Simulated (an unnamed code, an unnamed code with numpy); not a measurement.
# Carriers in WS2 (Tungstenite), part 2 of 2

Aim: where do the bands of WS2 (Tungstenite) have their extrema, how heavy are electrons and holes, and what Seebeck coefficient follows?

unnamed code; DFT PBEsol+D4, scalar-relativistic, plane waves, PAW; PAW set soft_1.

So far. Step 5 (Band mesh and path): The path shows an indirect gap of 0.80 eV (valence top at T, conduction bottom between Γ and S0). The least direct gap is 2.00 eV. Step 8 (Curvature at the band edges): The refined gap is 0.791 eV, 21 meV under the value on the ground-state mesh, which misses an extremum. Spin–orbit coupling is left out, and with these heavy atoms it can move the edges and change the masses.

## (9) Boltzmann transport at constant relaxation time

Boltzmann transport with one relaxation time: doping only moves the chemical potential, and τ drops out of the Seebeck and Hall coefficients.

This step: DFT PBEsol+D4, scalar-relativistic, plane waves, PAW; PAW set soft_1 (unnamed code with numpy post-processing).

Numbers from this step:

* hole density-of-states mass at 300 K: 0.615 m_e, all valleys
* electron density-of-states mass at 300 K: 1.69 m_e, all valleys; rough where light
* gap used: 0.7914 eV

Rigid bands, constant relaxation time; rows that the mesh does not resolve are left out; y agrees with x. Transport, by row, the first 40 of 48 rows:

```csv
T (K),"doping (cm^-3, + holes)",mu - E_VBM (eV),S x (uV/K),S z (uV/K),sigma/tau x (1/(Ω m s)),sigma/tau z (1/(Ω m s)),kappa_e/tau x (W/(m K s)),kappa_e/tau z (W/(m K s)),S² sigma/tau x (W/(m K² s)),S² sigma/tau z (W/(m K² s)),"R_H, B along z (cm³/C)",Lorenz number (1e-8 V²/K²),conductivity mass (m_e),minority/majority carriers,mean S with tau ~ 1/DOS (uV/K)
300,-1.00e21,0.9894,-51.9,-53.8,4.15e19,5.90e19,2.88e14,4.15e14,1.12e11,1.71e11,-0.00608,2.33,0.595,2.90e-19,-24.5
300,-3.00e20,0.8795,-104.1,-105.1,1.38e19,1.92e19,8.76e13,1.23e14,1.49e11,2.13e11,-0.0207,2.13,0.542,6.80e-17,-68.8
300,-1.00e20,0.8226,-175.8,-176.8,4.75e18,6.60e18,2.80e13,3.92e13,1.47e11,2.06e11,-0.0624,1.97,0.525,1.80e-15,-133.5
300,-3.00e19,0.7806,-270,-270.9,1.44e18,2.00e18,8.13e12,1.14e13,1.05e11,1.47e11,-0.208,1.88,0.518,3.10e-14,-223.5
300,-1.00e19,0.749,-361.7,-362.6,4.84e17,6.70e17,2.68e12,3.74e12,6.33e10,8.81e10,-0.624,1.85,0.516,3.20e-13,-313.8
300,-3.00e18,0.7167,-464.4,-465.3,1.45e17,2.01e17,8.01e11,1.12e12,3.13e10,4.36e10,-2.08,1.84,0.516,3.70e-12,-415.9
300,-1.00e18,0.688,-558.8,-559.7,4.84e16,6.71e16,2.67e11,3.72e11,1.51e10,2.10e10,-6.24,1.84,0.516,3.30e-11,-510.1
300,-1.00e17,0.6283,-757,-758,4.85e15,6.71e15,2.67e10,3.72e10,2.78e9,3.86e9,-62.4,1.84,0.515,3.40e-9,-708.3
300,1.00e17,0.1239,628.5,629.9,5.23e15,3.30e15,2.91e10,1.84e10,2.07e9,1.31e9,62.6,1.86,0.614,3.40e-9,580.6
300,1.00e18,0.0637,430.6,432.1,5.23e16,3.30e16,2.92e11,1.85e11,9.70e9,6.16e9,6.26,1.86,0.614,3.30e-11,383.2
300,3.00e18,0.0338,337.3,338.7,1.57e17,9.89e16,8.81e11,5.57e11,1.78e10,1.13e10,2.08,1.87,0.615,3.40e-12,290.8
300,1.00e19,-0.0024,238.1,239.3,5.21e17,3.29e17,2.99e12,1.89e12,2.95e10,1.89e10,0.625,1.91,0.617,2.50e-13,194.4
300,3.00e19,-0.0448,155.1,155.9,1.55e18,9.84e17,9.35e12,5.94e12,3.73e10,2.39e10,0.208,2.01,0.621,1.60e-14,117.5
300,1.00e20,-0.1202,83,83.6,5.04e18,3.21e18,3.33e13,2.14e13,3.47e10,2.25e10,0.0626,2.21,0.636,2.70e-16,56
300,3.00e20,-0.2506,42.2,43.5,1.44e19,9.32e18,1.02e14,6.61e13,2.56e10,1.76e10,0.0209,2.36,0.667,5.70e-19,24.9
300,1.00e21,-0.5284,19.8,21.6,4.21e19,2.88e19,3.06e14,2.10e14,1.64e10,1.35e10,0.00632,2.42,0.748,3.70e-24,8.9
600,-1.00e21,0.9744,-101.8,-103.7,3.98e19,5.71e19,5.25e14,7.34e14,4.12e11,6.13e11,-0.00597,2.18,0.619,2.30e-10,-53.2
600,-3.00e20,0.853,-176.1,-178.2,1.30e19,1.84e19,1.55e14,2.19e14,4.04e11,5.83e11,-0.0205,1.99,0.571,8.00e-9,-125.5
600,-1.00e20,0.7765,-260.5,-262.6,4.46e18,6.26e18,5.06e13,7.18e13,3.03e11,4.32e11,-0.062,1.9,0.557,1.10e-7,-207.9
600,-3.00e19,0.707,-360.5,-362.5,1.35e18,1.90e18,1.50e13,2.13e13,1.76e11,2.49e11,-0.207,1.86,0.552,1.30e-6,-306.7
600,-1.00e19,0.6481,-454,-456,4.52e17,6.33e17,5.01e12,7.10e12,9.31e10,1.32e11,-0.621,1.86,0.55,1.30e-5,-399.8
600,-3.00e18,0.5851,-557.1,-559.2,1.36e17,1.90e17,1.54e12,2.15e12,4.21e10,5.95e10,-2.07,1.89,0.549,1.40e-4,-502.2
600,-1.00e18,0.5281,-649.3,-652.7,4.54e16,6.35e16,6.20e11,7.86e11,1.91e10,2.70e10,-6.17,2.19,0.549,0.0013,-589
600,-1.00e17,0.4146,-658.8,-754.9,5.64e15,7.45e15,1.03e12,7.36e11,2.45e9,4.24e9,-38.8,24.8,-,0.1,-300.3
600,1.00e17,0.2974,562.6,416.5,6.19e15,4.34e15,9.45e11,1.17e12,1.96e9,7.53e8,43.2,30.5,-,0.1,621
600,1.00e18,0.1834,519.5,518.7,5.09e16,3.25e16,6.67e11,5.12e11,1.37e10,8.73e9,6.23,2.29,0.631,0.0013,472.8
600,3.00e18,0.1257,427.1,428.5,1.52e17,9.70e16,1.72e12,1.14e12,2.78e10,1.78e10,2.09,1.9,0.632,1.40e-4,379.4
600,1.00e19,0.0599,325.2,326.8,5.06e17,3.23e17,5.66e12,3.67e12,5.35e10,3.45e10,0.626,1.87,0.633,1.20e-5,278.3
600,3.00e19,-0.0068,235.1,236.6,1.51e18,9.65e17,1.72e13,1.12e13,8.34e10,5.40e10,0.209,1.91,0.637,1.10e-6,190.5
600,1.00e20,-0.1019,145.4,147.2,4.94e18,3.17e18,5.98e13,3.90e13,1.04e11,6.87e10,0.0627,2.02,0.648,5.10e-8,106.7
600,3.00e20,-0.2417,81.6,84,1.42e19,9.24e18,1.87e14,1.23e14,9.43e10,6.52e10,0.0209,2.2,0.675,1.10e-9,51.3
600,1.00e21,-0.5226,40.8,42.8,4.18e19,2.87e19,6.10e14,4.09e14,6.95e10,5.25e10,0.00633,2.42,0.753,1.50e-12,16.2
900,-1.00e21,0.9477,-146.4,-142.8,3.78e19,5.38e19,7.26e14,9.20e14,8.11e11,1.10e12,-0.00583,2.04,0.653,3.30e-7,-83.2
900,-3.00e20,0.8088,-229.8,-229,1.22e19,1.72e19,2.18e14,2.86e14,6.42e11,9.03e11,-0.0202,1.93,0.61,6.50e-6,-167.4
900,-1.00e20,0.7088,-317.8,-317.6,4.15e18,5.86e18,7.28e13,9.58e13,4.19e11,5.91e11,-0.061,1.89,0.597,7.10e-5,-255
900,-3.00e19,0.6102,-417.9,-418.6,1.26e18,1.77e18,2.36e13,2.99e13,2.20e11,3.11e11,-0.203,2,0.592,8.40e-4,-352
900,-1.00e19,0.5239,-501,-507.3,4.26e17,5.98e17,1.31e13,1.34e13,1.07e11,1.54e11,-0.59,3.04,0.587,0.0076,-410.5
900,-3.00e18,0.4354,-505.2,-560,1.48e17,1.99e17,1.93e13,1.46e13,3.77e10,6.25e10,-1.43,12,-,0.074,-251.3
900,-1.00e18,0.3763,-302.3,-473.7,8.90e16,1.06e17,2.95e13,2.31e13,8.13e9,2.38e10,-1.07,32.1,-,0.34,105.1
900,-1.00e17,0.3388,-47.6,-293.2,8.03e16,8.18e16,3.23e13,2.90e13,1.82e8,7.03e9,0.41,42.9,-,0.89,299.2
```

Mean of the diagonal. Table of Seebeck coefficient by p-type doping:

| p-type doping (cm^-3) | 300 K (μV/K) | 600 K (μV/K) | 900 K (μV/K) |
| --- | --- | --- | --- |
| 1.0e17 | 629 | 514 | -67.8 |
| 1.0e18 | 431 | 519 | 175 |
| 3.0e18 | 338 | 428 | 371 |
| 1.0e19 | 238 | 326 | 367 |
| 3.0e19 | 155 | 236 | 286 |
| 1.0e20 | 83.2 | 146 | 191 |
| 3.0e20 | 42.6 | 82.4 | 117 |
| 1.0e21 | 20.4 | 41.4 | 65.2 |

The density of states has structure finer than the step of the table below, so its rows give means over 0.2 eV, whole bins alone (the curve runs from -1.5 to 2.28 eV). Peaks (eV: height): 2.00: 4.59, 2.20: 4.68.

Density of states against energy, zero at the valence-band maximum; means over each step:

energy (eV), density of states (states/eV/cell) and a bar:
```
     -1.4       1.79 #############
     -1.2       1.25 #########
     -1.0       0.79 ######
     -0.8       0.42 ###
     -0.6       0.18 #
     -0.4       0.13 #
     -0.2       0.08 #
      0.0       0.02 
      0.2       0.00 
      0.4       0.00 
      0.6       0.00 
      0.8       0.09 #
      1.0       0.44 ###
      1.2       0.95 #######
      1.4       1.50 ###########
      1.6       2.08 ###############
      1.8       2.37 ##################
      2.0       4.04 ##############################
```

The hot, lightly doped rows show conduction by both carriers. Its onset is set by the gap, which a semilocal level does not get right.

Settings: bands on 18×18×18 points, 3234 star functions (5 a point), sums on 120×120×120; no shift of the gap.

The thermal density-of-states mass of electrons, 1.7 mₑ, agrees with 1.7 mₑ from the curvature and the valley count.

## (10) Summary of results

* gap: 0.791 eV, indirect
* valence-band maximum: T
* conduction-band minimum: k = (0, 0.18, -0.18)
* electron masses (mₑ): 0.392, 0.555, 0.58
* electron valleys: 6
* hole masses (mₑ): 0.522, 0.522, 0.832
* Seebeck coefficient at 300 K, n-type 1e19 cm⁻³ (x, y, z): -362, -362, -363 µV/K
* Seebeck coefficient at 300 K, p-type 1e19 cm⁻³ (x, y, z): 238, 238, 239 µV/K

In words: WS2 (Tungstenite) has an indirect gap of 0.79 eV at this level, from T to k = (0, 0.18, -0.18), with conductivity masses of 0.49 mₑ (from the curvature) for electrons and 0.60 mₑ for holes. At 1e20 cm⁻³ and 300 K the power factor over τ is larger for electrons, by a factor of 5.4; equal relaxation times are assumed, which favours heavy bands. At low doping and high temperature, carriers excited across this gap cut the Seebeck coefficient and raise the Lorenz number. Between 1e17 and 1e18 cm⁻³ the Seebeck coefficient of holes falls by 198 µV/K, the (k/e) ln 10 = 198 µV/K a decade of a non-degenerate gas. The Lorenz number goes from 1.86 there (1.86 for one parabolic band at constant τ) to 2.42 at 1e21 cm⁻³, near the degenerate limit of 2.44, in 1e-8 V²/K². Semilocal functionals usually give gaps that are too small, and light masses that are too light along with them. Spin–orbit coupling is left out, which can shift and split bands of the heavier elements. The PAW files were made for PBE, whichever functional acts on the valence electrons.

Wall times in the study that this comes from, which may hold more runs than are used here (unnamed code, PBEsol+D4, WS2, 3 atoms, cutoff 420 eV), all on 4 threads of Arm Neoverse V1, shared host:

| run | k-mesh | dense mesh | runs | wall time |
| --- | --- | --- | --- | --- |
| SCF | 6×6×6 | – | 1 | 1 s |
| cell relaxation | 12×12×12 | – | 2 | 14 to 37 s each |
| SCF, dense-mesh levels and bands, from a saved state | 12×12×12 | 18×18×18 | 1 | 16 s |
| SCF and states at listed k-points, from a saved state | 12×12×12 | – | 3 | 5.2 to 7.8 s each |

Each time is that of one step. Some steps read the files of earlier runs, which need not all be listed here.

[Launcher and loader lines and one remark on files are left out of these logs.]

[Logs are printed without paths, hosts, clocks, repeated set-up lines and the standing remarks that a program may print on its own settings, such as how far it seeks lower states.]

[Hosts, paths, dates, database ids (printed as entryN), source tags and the programs' standing remarks are cut or masked in the printed files.]
